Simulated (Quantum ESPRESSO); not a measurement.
# Bands by layer and vacuum level of the (001) face of hcp Y (6-atom slab), part 4 of 5

How far below the vacuum do the levels of the (001) face of hcp Y (6-atom slab) lie, and where along the normal do they sit?

Quantum ESPRESSO 7.5; DFT, PBEsol, plane waves, ultrasoft GBRV pseudopotentials, scalar-relativistic.

So far. Step 2 (The crystal that the slab is cut from): The run ends at a pressure of -2.06 GPa.

## Step 6: Bands by layer

The bands are solved at chosen points on the fixed potential, and their plane-wave coefficients give each state's share by layer.

bands.in reads:

```
&control
  calculation = 'bands'
  prefix = 'pes'
  outdir = './tmp'
  pseudo_dir = './pp'
  verbosity = 'high'
/
&system
  ibrav = 0
  nat = 6
  ntyp = 1
  ecutwfc = 40.0
  ecutrho = 200.0
  occupations = 'smearing'
  nbnd = 45
  smearing = 'fd'
  degauss = 0.00367
/
&electrons
  conv_thr = 3.6e-08
  mixing_beta = 0.3
  electron_maxstep = 120
  mixing_mode = 'local-TF'
  diago_full_acc = .true.
/
ATOMIC_SPECIES
Y 88.9058 y_pbesol_v1.4.uspp.F.UPF
CELL_PARAMETERS angstrom
 3.647399950 0.000000000 0.000000000
 -1.823699970 3.158739540 0.000000000
 0.000000000 0.000000000 30.326500170
ATOMIC_POSITIONS crystal
Y 0.333333330 0.666666670 0.728215280
Y 0.666666670 0.333333330 0.639147880
Y 0.333333330 0.666666670 0.547240860
Y 0.666666670 0.333333330 0.452759140
Y 0.333333330 0.666666670 0.360852120
Y 0.666666670 0.333333330 0.271784720
K_POINTS crystal
48
 0.33333333 0.33333333 0.00000000 1
 0.31666667 0.31666667 0.00000000 1
 0.30000000 0.30000000 0.00000000 1
 0.28333333 0.28333333 0.00000000 1
 0.26666667 0.26666667 0.00000000 1
 0.25000000 0.25000000 0.00000000 1
 ! [... 40 more points ...]
 0.36666667 0.26666667 0.00000000 1
 0.35000000 0.30000000 0.00000000 1
```

Launch:

```console
OMP_NUM_THREADS=1 mpirun -n 4 pw.x -nk 4 -in bands.in > bands.out
```

The program printed:

```text
[banner, memory and clock lines left out]
Program PWSCF v.7.5 starts

          URL

     Atomic positions and unit cell read from directory:
     ./tmp/pes.save/

     Message from routine setup:
     using ibrav=0 with symmetry is DISCOURAGED, use correct ibrav instead

     G-vector sticks info

     bravais-lattice index     =            0
     lattice parameter (alat)  =       6.8926  a.u.
     unit-cell volume          =    2357.8496 (a.u.)^3
     number of atoms/cell      =            6
     number of atomic types    =            1
     number of electrons       =        66.00
     number of Kohn-Sham states=           45
     kinetic-energy cutoff     =      40.0000  Ry
     charge density cutoff     =     200.0000  Ry
     Exchange-correlation= SLA  PW   PSX  PSC
                           (   1   4  10   8   0   0   0)

     celldm(1)=   6.892587  celldm(2)=   0.000000  celldm(3)=   0.000000
     celldm(4)=   0.000000  celldm(5)=   0.000000  celldm(6)=   0.000000

     crystal axes: (cart. coord. in units of alat)
               a(1) = (   1.000000   0.000000   0.000000 )
               a(2) = (  -0.500000   0.866025   0.000000 )
               a(3) = (   0.000000   0.000000   8.314553 )

     reciprocal axes: (cart. coord. in units 2 pi/alat)
               b(1) = (  1.000000  0.577351 -0.000000 )
               b(2) = (  0.000000  1.154701  0.000000 )
               b(3) = (  0.000000 -0.000000  0.120271 )

     PseudoPot. # 1 for Y  read from file:
     ./pp/y_pbesol_v1.4.uspp.F.UPF
     Pseudo is Ultrasoft + core correction, Zval = 11.0
     Generated by new atomic code, or converted to UPF format
     Using radial grid of  885 points,  6 beta functions with:
                l(1) =   0
                l(2) =   0
                l(3) =   1
                l(4) =   1
                l(5) =   2
                l(6) =   2
     Q(r) pseudized with  8 coefficients,  rinner =    1.200   1.200   1.200
                                                       1.200   1.200

     atomic species   valence    mass     pseudopotential
     Y                11.00    88.90580     Y ( 1.00)

     12 Sym. Ops., with inversion, found

                                    s                        frac. trans.

      isym =  1     identity

 cryst.   s( 1) = (     1          0          0      )
                  (     0          1          0      )
                  (     0          0          1      )

 cart.    s( 1) = (  1.0000000  0.0000000  0.0000000 )
                  (  0.0000000  1.0000000  0.0000000 )
                  (  0.0000000  0.0000000  1.0000000 )

      isym =  2     180 deg rotation - cart. axis [1,0,0]

 cryst.   s( 2) = (     1          0          0      )
                  (    -1         -1          0      )
                  (     0          0         -1      )

 cart.    s( 2) = (  1.0000000 -0.0000000  0.0000000 )
                  (  0.0000000 -1.0000000  0.0000000 )
                  (  0.0000000  0.0000000 -1.0000000 )

      isym =  3     120 deg rotation - cryst. axis [0,0,1]

 cryst.   s( 3) = (     0          1          0      )
                  (    -1         -1          0      )
                  (     0          0          1      )

 cart.    s( 3) = ( -0.5000000 -0.8660258  0.0000000 )
                  (  0.8660250 -0.5000000  0.0000000 )
                  (  0.0000000  0.0000000  1.0000000 )

      isym =  4     120 deg rotation - cryst. axis [0,0,-1]

 cryst.   s( 4) = (    -1         -1          0      )
                  (     1          0          0      )
                  (     0          0          1      )

 cart.    s( 4) = ( -0.5000000  0.8660258  0.0000000 )
                  ( -0.8660250 -0.5000000  0.0000000 )
                  (  0.0000000  0.0000000  1.0000000 )

      isym =  5     180 deg rotation - cryst. axis [0,1,0]

 cryst.   s( 5) = (    -1         -1          0      )
[...]
cart.    s( 5) = ( -0.5000000 -0.8660258  0.0000000 )
[...]
isym =  6     180 deg rotation - cryst. axis [1,1,0]

 cryst.   s( 6) = (     0          1          0      )
[...]
cart.    s( 6) = ( -0.5000000  0.8660258  0.0000000 )
[...]
isym =  7     inversion

 cryst.   s( 7) = (    -1          0          0      )
[...]
cart.    s( 7) = ( -1.0000000 -0.0000000  0.0000000 )
[...]
isym =  8     inv. 180 deg rotation - cart. axis [1,0,0]

 cryst.   s( 8) = (    -1          0          0      )
[...]
cart.    s( 8) = ( -1.0000000  0.0000000  0.0000000 )
[...]
isym =  9     inv. 120 deg rotation - cryst. axis [0,0,1]

 cryst.   s( 9) = (     0         -1          0      )
[...]
cart.    s( 9) = (  0.5000000  0.8660258  0.0000000 )
[...]
isym = 10     inv. 120 deg rotation - cryst. axis [0,0,-1]

 cryst.   s(10) = (     1          1          0      )
[...]
cart.    s(10) = (  0.5000000 -0.8660258  0.0000000 )
[...]
isym = 11     inv. 180 deg rotation - cryst. axis [0,1,0]

 cryst.   s(11) = (     1          1          0      )
                  (     0         -1          0      )
                  (     0          0          1      )

 cart.    s(11) = (  0.5000000  0.8660258  0.0000000 )
                  (  0.8660250 -0.5000000  0.0000000 )
                  (  0.0000000  0.0000000  1.0000000 )

      isym = 12     inv. 180 deg rotation - cryst. axis [1,1,0]

 cryst.   s(12) = (     0         -1          0      )
                  (    -1          0          0      )
                  (     0          0          1      )

 cart.    s(12) = (  0.5000000 -0.8660258  0.0000000 )
                  ( -0.8660250 -0.5000000  0.0000000 )
                  (  0.0000000  0.0000000  1.0000000 )

   Cartesian axes

     site n.     atom                  positions (alat units)
         1        Y      tau(   1) = (  -0.0000000   0.5773500   6.0547845  )
         2        Y      tau(   2) = (   0.5000000   0.2886750   5.3142289  )
         3        Y      tau(   3) = (  -0.0000000   0.5773500   4.5500631  )
         4        Y      tau(   4) = (   0.5000000   0.2886750   3.7644899  )
         5        Y      tau(   5) = (  -0.0000000   0.5773500   3.0003241  )
         6        Y      tau(   6) = (   0.5000000   0.2886750   2.2597685  )

   Crystallographic axes

     site n.     atom                  positions (cryst. coord.)
         1        Y      tau(   1) = (  0.3333333  0.6666667  0.7282153  )
         2        Y      tau(   2) = (  0.6666667  0.3333333  0.6391479  )
[...]
k(   14) = (   0.1166667   0.2020727   0.0000000), wk =   0.0416667
        k(   15) = (   0.1000000   0.1732052   0.0000000), wk =   0.0416667
        k(   16) = (   0.0833333   0.1443376   0.0000000), wk =   0.0416667
[...]
cryst. coord.
[...]
k(   41) = (   0.4666667   0.0666667   0.0000000), wk =   0.0416667
        k(   42) = (   0.4500000   0.1000000   0.0000000), wk =   0.0416667
        k(   43) = (   0.4333333   0.1333333   0.0000000), wk =   0.0416667
        k(   44) = (   0.4166667   0.1666667   0.0000000), wk =   0.0416667
        k(   45) = (   0.4000000   0.2000000   0.0000000), wk =   0.0416667
        k(   46) = (   0.3833333   0.2333333   0.0000000), wk =   0.0416667
        k(   47) = (   0.3666667   0.2666667   0.0000000), wk =   0.0416667
        k(   48) = (   0.3500000   0.3000000   0.0000000), wk =   0.0416667

     Dense  grid:   112697 G-vectors     FFT dimensions: (  32,  32, 270)

     Smooth grid:    80439 G-vectors     FFT dimensions: (  27,  27, 240)

     Dynamical RAM for                 wfc:       6.92 MB

     Dynamical RAM for     wfc (w. buffer):       6.92 MB

     Dynamical RAM for           str. fact:       1.72 MB

     Dynamical RAM for           local pot:       0.00 MB

     Dynamical RAM for          nlocal pot:      16.60 MB

     Dynamical RAM for                qrad:       1.14 MB

     Dynamical RAM for          rho,v,vnew:      11.49 MB

     Dynamical RAM for           G-vectors:       7.06 MB

     Dynamical RAM for          h,s,v(r/c):       0.37 MB

     Dynamical RAM for          <psi|beta>:       0.07 MB

     Dynamical RAM for                 psi:      13.83 MB

     Dynamical RAM for                hpsi:      13.83 MB

     Dynamical RAM for                spsi:      13.83 MB

     Dynamical RAM for      wfcinit/wfcrot:      13.88 MB

     Dynamical RAM for           addusdens:      83.83 MB

     The potential is recalculated from file :
     ./tmp/pes.save/charge-density

     negative rho (up, down):  2.311E-04 0.000E+00
     Starting wfcs are   78 randomized atomic wfcs

     Band Structure Calculation
     Davidson diagonalization with overlap

     Computing kpt #:     1  of    12 on this pool

     Computing kpt #:     2  of    12 on this pool

     Computing kpt #:     3  of    12 on this pool

     Computing kpt #:     4  of    12 on this pool

     Computing kpt #:     5  of    12 on this pool

     Computing kpt #:     6  of    12 on this pool

     Computing kpt #:     7  of    12 on this pool

     Computing kpt #:     8  of    12 on this pool

     Computing kpt #:     9  of    12 on this pool

     Computing kpt #:    10  of    12 on this pool

     Computing kpt #:    11  of    12 on this pool
     c_bands:  1 eigenvalues not converged

     Computing kpt #:    12  of    12 on this pool
     c_bands:  1 eigenvalues not converged

     ethr =  5.45E-11,  avg # of iterations = 66.5

     End of band structure calculation

          k = 0.3333 0.5774 0.0000 ( 10059 PWs)   bands (ev):

   -38.9667 -38.9667 -38.5435 -38.5435 -38.3048 -38.3048 -19.0797 -19.0797
   -19.0629 -19.0629 -19.0509 -19.0509 -18.7511 -18.7511 -18.7259 -18.6350
   -18.5799 -18.5799 -18.4088 -18.4036 -18.3549 -18.3549 -18.3148 -18.3148
     3.2499   3.2710   3.2710   3.3316   3.4483   3.4483   3.4700   3.5422
     3.5455   3.9019   3.9019   4.3642   4.3642   4.4930   4.4935   4.7163
     4.7163   4.9697   4.9698   6.3826   6.6190

          k = 0.3167 0.5485 0.0000 ( 10059 PWs)   bands (ev):

   -38.9668 -38.9668 -38.5448 -38.5425 -38.3050 -38.3050 -19.0909 -19.0908
   -19.0513 -19.0512 -19.0497 -19.0497 -18.7578 -18.7547 -18.7167 -18.6308
   -18.5867 -18.5741 -18.4097 -18.4039 -18.3552 -18.3484 -18.3175 -18.3121
     3.1791   3.2432   3.2469   3.3002   3.3497   3.4454   3.4951   3.5831
     3.6078   3.8828   3.9548   4.3210   4.4086   4.4627   4.4832   4.7280
     4.7644   4.9576   5.0125   6.3629   6.5979

          k = 0.3000 0.5196 0.0000 ( 10079 PWs)   bands (ev):

   -38.9673 -38.9673 -38.5465 -38.5419 -38.3054 -38.3054 -19.1039 -19.1038
   -19.0523 -19.0521 -19.0304 -19.0303 -18.7676 -18.7610 -18.7016 -18.6197
   -18.5931 -18.5696 -18.4123 -18.4027 -18.3495 -18.3381 -18.3200 -18.3092
     3.0313   3.1143   3.2112   3.2301   3.2310   3.4856   3.4871   3.6202
     3.7080   3.8675   4.0291   4.2633   4.3840   4.4721   4.4774   4.7908
     4.8424   4.9743   5.0813   6.3004   6.5353

          k = 0.2833 0.4907 0.0000 ( 10103 PWs)   bands (ev):

   -38.9682 -38.9682 -38.5486 -38.5416 -38.3062 -38.3062 -19.1128 -19.1127
[...]
4.9166   5.0269   5.1702   6.1997   6.4420

          k = 0.2667 0.4619 0.0000 ( 10101 PWs)   bands (ev):

[...]
4.9694   5.1262   5.2738   6.0744   6.3356

          k = 0.2500 0.4330 0.0000 ( 10099 PWs)   bands (ev):

[...]
5.0837   5.2481   5.3870   5.9413   6.2352

          k = 0.2333 0.4041 0.0000 ( 10103 PWs)   bands (ev):

[...]
5.2104   5.3790   5.5042   5.8172   6.1580

          k = 0.2167 0.3753 0.0000 ( 10099 PWs)   bands (ev):

[...]
5.3320   5.5141   5.6199   5.7162   6.1178

          k = 0.2000 0.3464 0.0000 ( 10099 PWs)   bands (ev):

[...]
5.4318   5.6363   5.6594   5.7306   6.1196

          k = 0.1833 0.3175 0.0000 ( 10079 PWs)   bands (ev):

[...]
5.5036   5.6145   5.7727   5.8348   6.1522

          k = 0.1667 0.2887 0.0000 ( 10079 PWs)   bands (ev):

[...]
5.5544   5.6188   5.8677   5.9259   6.1899

          k = 0.1500 0.2598 0.0000 ( 10039 PWs)   bands (ev):

[...]
5.5949   5.6540   5.9146   5.9877   6.1852

          k = 0.1333 0.2309 0.0000 ( 10029 PWs)   bands (ev):

[...]
5.6326   5.7139   5.9145   6.0026   6.1511

          k = 0.1167 0.2021 0.0000 ( 10023 PWs)   bands (ev):

[...]
5.6718   5.7902   5.8850   5.9758   6.0851

          k = 0.1000 0.1732 0.0000 ( 10011 PWs)   bands (ev):

[...]
5.7125   5.8145   5.8863   5.9092   5.9947

          k = 0.0833 0.1443 0.0000 (  9999 PWs)   bands (ev):

[...]
5.7426   5.7442   5.8173   5.9027   5.9589

[...]
k = 0.4667 0.3464 0.0000 ( 10095 PWs)   bands (ev):

[...]
5.4484   5.6560   5.6638   6.0885   6.3117

          k = 0.4500 0.3753 0.0000 ( 10101 PWs)   bands (ev):

[...]
5.3638   5.5722   5.5833   6.1343   6.3414

          k = 0.4333 0.4041 0.0000 ( 10085 PWs)   bands (ev):

[...]
5.2481   5.4607   5.4794   6.1766   6.3757

          k = 0.4167 0.4330 0.0000 ( 10089 PWs)   bands (ev):

[...]
5.1113   5.3294   5.3711   6.2149   6.4148

          k = 0.4000 0.4619 0.0000 ( 10091 PWs)   bands (ev):

[...]
4.9852   5.1922   5.2668   6.2526   6.4588

          k = 0.3833 0.4907 0.0000 ( 10087 PWs)   bands (ev):

[...]
4.9220   5.0676   5.1697   6.2920   6.5078

          k = 0.3667 0.5196 0.0000 ( 10099 PWs)   bands (ev):

[...]
-18.5913 -18.5703 -18.4101 -18.4100 -18.3459 -18.3381 -18.3192 -18.3102
     3.0269   3.0755   3.2044   3.2162   3.3473   3.4193   3.4398   3.6071
     3.6592   3.9304   4.0356   4.3169   4.4270   4.4724   4.4752   4.7616
     4.8518   4.9847   5.0832   6.3326   6.5586

          k = 0.3500 0.5485 0.0000 ( 10073 PWs)   bands (ev):

   -38.9668 -38.9668 -38.5447 -38.5426 -38.3050 -38.3050 -19.0920 -19.0920
   -19.0521 -19.0518 -19.0481 -19.0480 -18.7609 -18.7529 -18.7159 -18.6308
   -18.5866 -18.5742 -18.4093 -18.4051 -18.3545 -18.3486 -18.3173 -18.3123
     3.1709   3.2134   3.2672   3.3064   3.4065   3.4083   3.4872   3.5723
     3.5992   3.8967   3.9528   4.3324   4.3962   4.4787   4.4844   4.7154
     4.7711   4.9577   5.0136   6.3674   6.6012

     XML data file, pseudopotentials, collected wavefunctions

                                        0.00s GPU  (     847 calls)
```

The job ended after 56 s (4 MPI ranks of AMD EPYC 9R45, shared host; 3.7 min of CPU time).

A(k,E), total over k along the path and E. Zero: Fermi level.

Ten even steps from '_' (0.0 eV⁻¹) to '@' (9.9 eV⁻¹), each cell a mean:
```
____..::--==++++**######%%########**++++++++++++==--....____
..::--============++%%@@@@@@%%**++==++++++********++==--::..
++++++++====----==++++======++++==----::::::::::--==++++++++
##**++--::::--++++==--::::::--==++++==------------==++**####
++************++==----::::::::--==++++++++============++++++
@@%%######**==::..______________..::--================**##@@
####**==----::..__________________..::::----::::::--++**####
..::----::::..::....____________..::::::::--====++++++==::..
____..::::::......::..........::::....::::--==++==--::..____
________::::..........::::::..........::::::......__________
__________..::......................::::..__________________
____________..::....................::..____________________
______________..::..................________________________
________________..::..........::..__________________________
____________________............____________________________
____________________________________________________________
____________________________________________________________
____________________________________________________________
____________________________________________________________
____________________________________________________________
____________________________________________________________
____________________________________________________________
```
Columns: k along the path (Å⁻¹) from 0 to 2.72; rows upwards: E (eV) from -7.7 to 2.03.

[end of part 4 of 5]

[Logs are printed without paths, hosts, clocks, repeated set-up lines and the standing remarks that a program may print on its own settings, such as how far it seeks lower states.]

[Hosts, paths, dates, database ids (printed as entryN), source tags and the programs' standing remarks are cut or masked in the printed files.]

[Maps of the electrostatic potential energy from the unnamed code leave out the sawtooth potential of an applied field or a dipole correction, so their vacuum need not be flat; work functions include it.]
